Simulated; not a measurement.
# The self-interstitial Li_i (4-fold void) in Li5SbO5 (C2/m) at charge +1, part 2 of 2

One charge state (+1) of a self-interstitial in Li5SbO5 (C2/m), run in a cell of 88 host atoms with 1 Li put in.

Plane-wave PAW DFT, PBEsol and r2SCAN; relaxation and single points of a defect supercell at fixed charge in a uniform background.

So far: Set-up; Relaxing the atoms, PBEsol.

## 3. Levels and charges at this geometry

Level of this step: plane-wave PAW DFT, PBEsol; single point of a charged defect supercell on the structure relaxed with PBEsol.

Defect states can disperse in a cell of this size, so the energy is taken again at a 2×2×2 shifted mesh, on the relaxed structure. This run also reports how far each state near the gap is spread.

The sampling is now a 2×2×2 shifted mesh.

Input file qp1.point/input.yaml:

```yaml
crystal:
  checkpoint: "../qp1.relax.run"
  host: checkpoint
total_charge: 1
basis:
  ecutwfc: 420
  xc_grid: 2
hamiltonian:
  xc: pbesol
kpoints:
  mp_grid: { grid: [2, 2, 2], shift: [0.5, 0.5, 0.5] }
scf:
  occupations: { method: fermi_dirac, width: 0.01 }
  max_iter: 100
output:
  forces: true
  eigenvalues: true
  charged_corrections:
    epsilon: [3.28, 3.42, 3.24]
    static_epsilon: [[14.06, 0.0, 0.71], [0.0, 11.71, 0.0], [0.71, 0.0, 10.3]]
    defect_position: [0.242796, 0.242796, 0.293623]
  eigenstates: { localisation: true }
  populations: true
  band_densities: [{ bands: [v1, v1] }, { bands: [c1, c1] }]
  write_density: true
  write_potential: true
  volumetric_format: npy
checkpoint:
  read: "../qp1.relax.run"
  write: "../qp1.point.run"
  compress: false
  write_wavefunctions: false
  write_every: 100000
```

On the command line:

```sh
> dft run input.yaml --threads 4 --pin off --max-ram 7536MiB --backend cpu --events-out ev --progress --plain --runs-dir out
```

Numbers of over 12 decimals in the logs are rounded to 6 here.

Log:

```text
[...]
crystal.checkpoint: the structure is that of <dir>, a `relax` run, at its step 11: its result, under pbesol at a charge of 1 e; 89 atoms read, 0 with a starting moment; crystal.structure_sha256 for this input is
[...]
Crystal: 89 atoms, lattice volume = 855.080 Å³
Basis set: ecut = 420 eV, 16739 PW (Γ), exchange–correlation on 144×144×160 points (8 copies of the dense FFT grid, shifted against one another)
Bands: 330, of which v1, the nominal top of the filled ones, is band 241 counted from 1 (240 counted from 0)
Symmetry: 1 space group operations
[...]
k-points: 4 of 8 (time reversal used)
[...]
Stability of the state it starts from, as read at its close in the unpolarized treatment: not read negative (Ritz values of 1 − χ₀K, real part plus size of imaginary part, from 1.0 to 1.2, by its mixing steps under no symmetry)
[...]
iter 1 solved again at ethr=1.51e-6 eV; its pass at ethr=3.10e-3 eV (dr2=7.29e-3 eV) is discarded
[...]
SCF iter   7: F=-82095.177864 eV  HF=-82095.177864 eV  |F-HF|=1.57e-8  |Δ(HF+E_count)|=   5.01e-8  Δρ=2.51e-6  dr2=5.27e-8  ethr=2.07e-11  ⟨swp⟩=17.0  Hψ=9464  notcnv=0
SCF 1 converged in 7 iterations: F = -82095.177864 eV  dr2 = 5.27e-8
[...]
SCF converged after 7 iterations
Free energy (F): -82095.177864 eV
[...]
Internal energy: -82095.177864 eV  (E = F + TS)
E sigma→0 (E₀):  -82095.177864 eV
Fermi energy:    6.700715 eV
[...]
--- Forces (eV/Å), atoms counted from 1 ---
  atom   1  Li    -0.03293007    -0.00046720     0.00065856
  atom   2  Li     0.00081129    -0.00201023     0.00337340
  atom   3  Li    -0.00016072    -0.00042864     0.01193574
  [... 15 atoms left out ...]
  atom  19  O      0.00004097     0.00231067     0.00601223
  [... 4 atoms left out ...]
  atom  24  Li     0.00083053     0.00243771     0.00168766
  [... 4 atoms left out ...]
  atom  29  O     -0.03672566     0.00671318     0.00961811
  [... 1 atom left out ...]
  atom  31  O      0.04067609    -0.00045051     0.03321524
  [... 14 atoms left out ...]
  atom  46  Li     0.00063959    -0.00255691     0.00104603
  [... 4 atoms left out ...]
  atom  51  O     -0.02945516    -0.00702697     0.01065217
  [... 1 atom left out ...]
  atom  53  O      0.04416502     0.00355923     0.02943221
  [... 35 atoms left out ...]
  atom  89  Li    -0.00156469     0.00261023     0.01624991
  max |Σ_I F_I| component: 2.74e-5 eV/Å
--- Charged-cell corrections in eV (Makov–Payne, q = +1.000 e, ε = [3.280, 3.420, 3.240] of the electrons, [[14.060, 0.000, 0.710], [0.000, 11.710, 0.000], [0.710, 0.000, 10.300]] with the ions) ---
[...]
F Makov-Payne    = n/a  (the rows are of the electrons' constant alone; dft place-levels tells what screens the charge)
[...]
--- Band table (eV) ---
[...]
[... further k-points left out ...]
--- Löwdin populations: 89 sites ---
  site symbol       q [e]
     0     Li      2.2675
     1     Li      2.2397
     2     Li      2.2752
  [... 15 atoms left out ...]
    18      O      6.9971
  [... 4 atoms left out ...]
    23     Li      2.2489
  [... 4 atoms left out ...]
    28      O      7.0690
  [... 1 atom left out ...]
    30      O      7.0556
  [... 14 atoms left out ...]
    45     Li      2.2490
  [... 4 atoms left out ...]
    50      O      7.0653
  [... 1 atom left out ...]
    52      O      7.0555
  [... 35 atoms left out ...]
    88     Li      2.2417
  spilling = 0.009487 (of n_electrons = 482.000000)
--- Band densities, each state counted as filled ---
  window                                       electrons  max residual (eV)  cut levels
  bands: [v1, v1]                               2.000000             1.8e-9           0
  bands: [c1, c1]                               2.000000             2.4e-4           0
```

Wall time 2.4 min (4 threads of Arm Neoverse V1, shared host); peak memory 5 GiB.

Under PBEsol at a 2×2×2 shifted mesh the largest force component on this structure is 0.04 eV/Å.

From eigenstates.tsv, first k-point; energies on the run's zero. The participation number counts the atoms that a state is spread over, of 89; bands count from 0.

```
spin  band  energy (eV)  occupation  participation  largest share on  share
both   235        4.913        2.00           31.9                O9   0.06
both   236        4.922        2.00           16.3               O41   0.11
both   237        4.969        2.00           17.5               O52   0.12
both   238        4.985        2.00           21.1               O74   0.09
both   239        5.002        2.00           10.1               O74   0.18
both   240        5.019        2.00           12.6               O52   0.16
both   241        8.554        0.00           43.0              Sb61   0.07
both   242        8.951        0.00           43.3              Sb72   0.06
both   243        9.034        0.00           30.5              Sb83   0.08
both   244        9.310        0.00           35.6              Sb72   0.07
both   245        9.888        0.00           14.2              Li89   0.16
```

Under PBEsol at the first k-point of a 2×2×2 shifted mesh, the highest filled state is spread over 13 of 89 atoms, and the lowest empty one, 3.54 eV above it, is spread over 43 of 89 atoms.

Valence electrons by atom (Löwdin), nearest atoms first, with the excess over far atoms of the same element, which can also hold differences between inequivalent host sites (the log counts sites from 0):

```
atom  distance from the centre (Å)  electrons  excess
Li89                          0.70      2.242  -0.013
Li46                          2.25      2.249  -0.006
Li24                          2.25      2.249  -0.006
 Li3                          2.29      2.275   0.020
 O53                          2.33      7.056   0.013
 O31                          2.35      7.056   0.013
 Li1                          2.44      2.268   0.013
 O51                          2.49      7.065   0.022
```

Smooth density of the highest filled band in the ac plane at fractional y = 0.243, through the centre, with atoms of O and Li within 0.45 Å of it.

Ten steps, logarithmic in the rise over the least value, from '0' (0.00 Å⁻³) to '9' (0.12 Å⁻³), each cell a mean:
```
00002589620000000001599520000
00001355310000000003687410011
00000011000000010002343100010
11110000000000111000110000000
12110000000000111000000000000
01000000000000000000000000000
00000000000000000000000000000
00000000000000000000000000000
00000000000000000000000000000
00000000000000000000001100000
00000001000000000000134200000
00000011100000000000134200000
00000000000000000000134200000
00000000000000000000011000000
00000000000000000000000000000
00000000000000000000000000000
00000000000000000000000000000
00000000000000000000000000000
00000000000011100000000000011
10000000000012110000000000122
10000001110011100000000000111
00000024542000000000123210000
00000148973000011001467630000
00000269841000000002699610000
```
Columns run along a (10.5 Å), rows up along c (11.6 Å). Atoms in or near the plane, at fractional coordinates: O at (0.25, 0.01), O at (0.26, 0.52), O at (0.75, 0.99), O at (0.75, 0.51), Li at (0.23, 0.35).

Smooth density of the lowest empty band in the ac plane at fractional y = 0.243, through the centre, with atoms of O and Li within 0.45 Å of it.

Values in units of 1e-2 Å⁻³, 13 rows by 16 columns, each cell a mean:
```
0.0 0.0 0.0 0.2 0.2 0.0 0.0 0.0 0.0 0.0 0.0 0.3 0.3 0.0 0.0 0.0
0.0 0.0 0.0 0.0 0.0 0.0 0.0 0.1 0.0 0.0 0.0 0.0 0.0 0.0 0.0 0.0
0.1 0.0 0.1 0.1 0.1 0.1 0.1 0.1 0.1 0.1 0.1 0.1 0.1 0.1 0.1 0.1
0.1 0.1 0.1 0.1 0.1 0.1 0.1 0.2 0.3 0.2 0.2 0.1 0.1 0.1 0.1 0.1
0.1 0.1 0.1 0.1 0.0 0.0 0.0 0.1 0.1 0.1 0.1 0.1 0.0 0.0 0.0 0.0
0.1 0.1 0.0 0.1 1.5 0.5 0.0 0.1 0.0 0.0 0.0 0.1 0.2 0.0 0.0 0.1
0.0 0.0 0.0 0.6 2.7 0.4 0.0 0.1 0.1 0.1 0.0 0.7 1.0 0.1 0.0 0.0
0.1 0.0 0.0 0.0 0.0 0.0 0.1 0.4 0.3 0.1 0.0 0.0 0.0 0.0 0.0 0.0
0.3 0.3 0.1 0.2 0.2 0.3 0.3 0.4 0.2 0.0 0.0 0.1 0.1 0.1 0.1 0.2
0.4 0.4 0.3 0.4 0.4 0.3 0.3 0.2 0.1 0.1 0.1 0.1 0.1 0.1 0.2 0.3
0.1 0.2 0.2 0.3 0.2 0.2 0.1 0.1 0.1 0.1 0.1 0.1 0.1 0.1 0.0 0.1
0.0 0.1 0.1 0.1 0.0 0.0 0.0 0.0 0.0 0.0 0.0 0.0 0.0 0.0 0.0 0.0
0.0 0.0 0.0 0.3 0.9 0.1 0.0 0.0 0.0 0.0 0.0 0.2 0.5 0.0 0.0 0.0
```
Columns run along a (10.5 Å), rows up along c (11.6 Å). Atoms in or near the plane, at fractional coordinates: O at (0.25, 0.01), O at (0.26, 0.52), O at (0.75, 0.99), O at (0.75, 0.51), Li at (0.23, 0.35).

Valence density in the ac plane at fractional y = 0.243, through the centre, with atoms of O and Li within 0.45 Å of it. It is the smooth field of the valence electrons, not physical close to the nuclei.

Values in e/Å³, 13 rows by 16 columns, each cell a mean:
```
0.1 0.1 0.2 1.3 1.5 0.3 0.1 0.1 0.1 0.1 0.4 2.9 3.1 0.4 0.1 0.1
0.1 0.1 0.1 0.1 0.1 0.0 0.1 0.1 0.1 0.1 0.1 0.2 0.1 0.1 0.1 0.1
0.1 0.1 0.0 0.0 0.0 0.0 0.0 0.1 0.1 0.1 0.0 0.0 0.0 0.0 0.0 0.1
0.1 0.0 0.0 0.0 0.0 0.0 0.0 0.1 0.1 0.0 0.0 0.0 0.0 0.0 0.0 0.1
0.1 0.1 0.0 0.0 0.1 0.1 0.1 0.1 0.1 0.1 0.0 0.0 0.1 0.1 0.1 0.1
0.1 0.1 0.1 0.9 2.9 1.0 0.1 0.1 0.1 0.2 0.1 0.7 2.1 0.7 0.1 0.1
0.1 0.1 0.2 2.0 3.8 0.8 0.1 0.1 0.1 0.1 0.2 2.4 4.4 0.8 0.1 0.1
0.1 0.1 0.1 0.5 0.4 0.1 0.2 0.2 0.1 0.1 0.1 0.3 0.3 0.1 0.1 0.1
0.2 0.2 0.2 3.7 1.3 0.0 0.1 0.1 0.1 0.1 0.1 0.0 0.0 0.0 0.0 0.1
0.1 0.1 0.0 0.1 0.0 0.0 0.0 0.1 0.1 0.1 0.0 0.0 0.0 0.0 0.0 0.1
0.1 0.0 0.0 0.0 0.0 0.0 0.1 0.1 0.1 0.0 0.0 0.0 0.0 0.0 0.1 0.2
0.1 0.1 0.1 0.1 0.4 0.3 0.1 0.1 0.1 0.1 0.1 0.1 0.1 0.1 0.1 0.1
0.1 0.1 0.2 2.1 4.8 1.1 0.1 0.1 0.1 0.1 0.2 1.5 3.0 0.6 0.1 0.1
```
Columns run along a (10.5 Å), rows up along c (11.6 Å). Atoms in or near the plane, at fractional coordinates: O at (0.25, 0.01), O at (0.26, 0.52), O at (0.75, 0.99), O at (0.75, 0.51), Li at (0.23, 0.35).

## 4. Single point, r2SCAN

r2SCAN on the same structure is run to see how far the result rests on the functional, though not on the errors that semilocal functionals share; the sampling changes too, to one point at (¼, ¼, ¼), so differences hold both changes. This run also reports how far each state near the gap is spread.

The sampling is now one point at (¼, ¼, ¼).

qp1.r2scan/input.yaml, as its differences from qp1.point/input.yaml of step 3:

```diff
@@ -5,8 +5,8 @@
 basis:
-  ecutwfc: 420
+  ecutwfc: 500
   xc_grid: 2
 hamiltonian:
-  xc: pbesol
+  xc: r2scan
 kpoints:
-  mp_grid: { grid: [2, 2, 2], shift: [0.5, 0.5, 0.5] }
+  mp_grid: { grid: [1, 1, 1], shift: [0.25, 0.25, 0.25] }
 scf:
@@ -27,5 +27,5 @@
   volumetric_format: npy
+  elf: true
 checkpoint:
-  read: "../qp1.relax.run"
-  write: "../qp1.point.run"
+  write: "../qp1.r2scan.run"
   compress: false
```

Log:

```text
[...]
Crystal: 89 atoms, lattice volume = 855.080 Å³
Basis set: ecut = 500 eV, 21709 PW (Γ), exchange–correlation on 160×160×180 points (8 copies of the dense FFT grid, shifted against one another)
Bands: 330, of which v1, the nominal top of the filled ones, is band 241 counted from 1 (240 counted from 0)
Symmetry: 1 space group operations
[...]
k-points: 1
[...]
SCF iter   1: F=—  HF=-83227.039825 eV  |F-HF|=—  |Δ(HF+E_count)|=         —  Δρ=1.11e-2  dr2=8.97e-1  dr2_τ=2.89e0  ethr=1.77e-3  ⟨swp⟩=5.0  Hψ=1265  notcnv=0  defer=63
[...]
SCF iter  10: F=-83229.298342 eV  HF=-83229.298342 eV  |F-HF|=2.57e-8  |Δ(HF+E_count)|=   1.15e-8  Δρ=2.26e-6  dr2=3.44e-8  dr2_τ=4.69e-9  ethr=2.07e-11  ⟨swp⟩=23.0  Hψ=3237  notcnv=0
SCF 1 converged in 10 iterations: F = -83229.298342 eV  dr2 = 3.44e-8
[...]
SCF converged after 10 iterations
Free energy (F): -83229.298342 eV
[...]
atom  53  O      0.10234023     0.02606620     0.20592433
  [... 35 atoms left out ...]
  atom  89  Li    -0.02927390     0.00416078    -0.00268326
  max |Σ_I F_I| component: 4.98e-3 eV/Å
[...]
--- Band table (eV) ---
[...]
--- Löwdin populations: 89 sites ---
  site symbol       q [e]
     0     Li      2.2510
     1     Li      2.2265
     2     Li      2.2578
  [... 15 atoms left out ...]
    18      O      7.0483
  [... 4 atoms left out ...]
    23     Li      2.2359
  [... 4 atoms left out ...]
    28      O      7.1194
  [... 1 atom left out ...]
    30      O      7.1068
  [... 14 atoms left out ...]
    45     Li      2.2360
  [... 4 atoms left out ...]
    50      O      7.1156
  [... 1 atom left out ...]
    52      O      7.1063
  [... 35 atoms left out ...]
    88     Li      2.2284
  spilling = 0.009061 (of n_electrons = 482.000000)
--- Band densities, each state counted as filled ---
  window                                       electrons  max residual (eV)  cut levels
  bands: [v1, v1]                               2.000000            7.1e-10           0
  bands: [c1, c1]                               2.000000             1.6e-4           0
[key lines of the parts left out:]
Fermi energy:    6.809833 eV
```

Wall time 57 s (4 threads); peak memory 2.4 GiB; 3.7 min of CPU time.

Under r2SCAN at one point at (¼, ¼, ¼) the largest force component on this structure is 0.22 eV/Å, so it isn't at rest in these settings.

Under r2SCAN at one point at (¼, ¼, ¼), the highest filled state is spread over 12 of 89 atoms, and the lowest empty one, 4.20 eV above it, is spread over 42 of 89 atoms.

Smooth density of the highest filled band in the ac plane at fractional y = 0.243, through the centre, with atoms of O and Li within 0.45 Å of it.

Values in Å⁻³, 13 rows by 16 columns, each cell a mean:
```
0.00 0.00 0.00 0.00 0.00 0.00 0.00 0.00 0.00 0.00 0.01 0.18 0.22 0.01 0.00 0.00
0.00 0.00 0.00 0.00 0.00 0.00 0.00 0.00 0.00 0.00 0.00 0.02 0.01 0.00 0.00 0.00
0.00 0.00 0.00 0.00 0.00 0.00 0.00 0.00 0.00 0.00 0.00 0.00 0.00 0.00 0.00 0.00
0.00 0.00 0.00 0.00 0.00 0.00 0.00 0.00 0.00 0.00 0.00 0.00 0.00 0.00 0.00 0.00
0.00 0.00 0.00 0.00 0.00 0.00 0.00 0.00 0.00 0.00 0.00 0.00 0.00 0.00 0.00 0.00
0.00 0.00 0.00 0.00 0.00 0.00 0.00 0.00 0.00 0.00 0.00 0.00 0.01 0.00 0.00 0.00
0.00 0.00 0.00 0.00 0.00 0.00 0.00 0.00 0.00 0.00 0.00 0.00 0.02 0.00 0.00 0.00
0.00 0.00 0.00 0.00 0.00 0.00 0.00 0.00 0.00 0.00 0.00 0.00 0.00 0.00 0.00 0.00
0.00 0.00 0.00 0.00 0.00 0.00 0.00 0.00 0.00 0.00 0.00 0.00 0.00 0.00 0.00 0.00
0.00 0.00 0.00 0.00 0.00 0.00 0.00 0.00 0.00 0.00 0.00 0.00 0.00 0.00 0.00 0.00
0.00 0.00 0.00 0.00 0.00 0.00 0.00 0.00 0.00 0.00 0.00 0.00 0.00 0.00 0.00 0.01
0.00 0.00 0.00 0.00 0.00 0.00 0.00 0.00 0.00 0.00 0.00 0.00 0.01 0.00 0.00 0.00
0.00 0.00 0.00 0.00 0.00 0.00 0.00 0.00 0.00 0.00 0.00 0.10 0.25 0.02 0.00 0.00
```
Columns run along a (10.5 Å), rows up along c (11.6 Å). Atoms in or near the plane, at fractional coordinates: O at (0.25, 0.01), O at (0.26, 0.52), O at (0.75, 0.99), O at (0.75, 0.51), Li at (0.23, 0.35).

From the caveats of place-levels on the PBEsol run of this state at a 2×2×2 shifted mesh, each cut to its opening words:

- charge +1: it parts from the run at its places by a charge that spreads by about 3.5 Å along one vector (1.3 Å or more is wide), by its potential at epsilon [3.28, 3.42, [...]
- charge +1: its alignment with the host at atomic sites is doubtful: the mean over the far sites moves by -0.0680 eV from their farther parts to their nearer, more than [...]
- charge +1: its displacements don't fall off away from the defect: farther atoms stand 0.049 Å off the host's places

## 5. Results

```
charge                                                                     : +1
total moment                                                               : none, the run has no spin polarisation
energy gained in the first finished relaxation of this state as set up     : 3.03 eV, from the start as set up
largest displacement from the places given at the start (PBEsol)           : 0.70 Å
neighbours of Li89 (PBEsol)                                                : O 1.96, O 2.03, O 2.05, Li 2.06, Li 2.29, O 2.46, O 2.48 Å
highest filled state at the first k-point (PBEsol, 2×2×2 shifted mesh)     : spread over 13 of 89 atoms
lowest empty state at the first k-point (PBEsol, 2×2×2 shifted mesh)       : 3.54 eV above it, spread over 43 of 89 atoms
highest filled state at the first k-point (r2SCAN, one point at (¼, ¼, ¼)) : spread over 12 of 89 atoms
lowest empty state at the first k-point (r2SCAN, one point at (¼, ¼, ¼))   : 4.20 eV above it, spread over 42 of 89 atoms
```

What this shows: At charge +1 the cell relaxes by 3.03 eV from its start (a figure that depends in part on that start) in its first finished relaxation; after the last one (PBEsol) atoms stand up to 0.70 Å from the places given at the start; at the first k-point (PBEsol, 2×2×2 shifted mesh) the highest filled state is spread over 13 of 89 atoms and the lowest empty one lies 3.54 eV above it. place-levels (PBEsol) holds charge +1 at 0 μB, and puts (+1/0) at 3.29 eV (with band filling) (no change of the lowest state) above the valence top, with a gap of 3.13 eV. The energy fell by 3.027 eV from the randomly displaced start; against the sites as typed, Li89 ends farthest off, by 0.70 Å, once the mean shift is taken out. Li89 ends 0.70 Å from where it was put, so the defect's name tells the start alone. Against a neutral run at the same places, place-levels reads the difference in charge as wide (3.51 Å where it is widest against the cell, wide from 1.28 Å); the carrier so read can be that of either run. Keep in mind (PBEsol results): the images are only 8.1 Å apart; PBEsol makes the gap too small and tends to spread out bound carriers; spin–orbit coupling, which can matter with heavy atoms, is left out.

[Logs are printed without paths, hosts, clocks, repeated set-up lines and the standing remarks that a program may print on its own settings, such as how far it seeks lower states.]

[Hosts, paths, dates, database ids (printed as entryN), source tags and the programs' standing remarks are cut or masked in the printed files.]

[A defect's name tells the site on which it was built; relaxed atoms can leave that site.]

[For some hosts the program warned that the k-mesh of the response run may be too coarse for force constants and the static dielectric constant; such warnings are not shown here.]
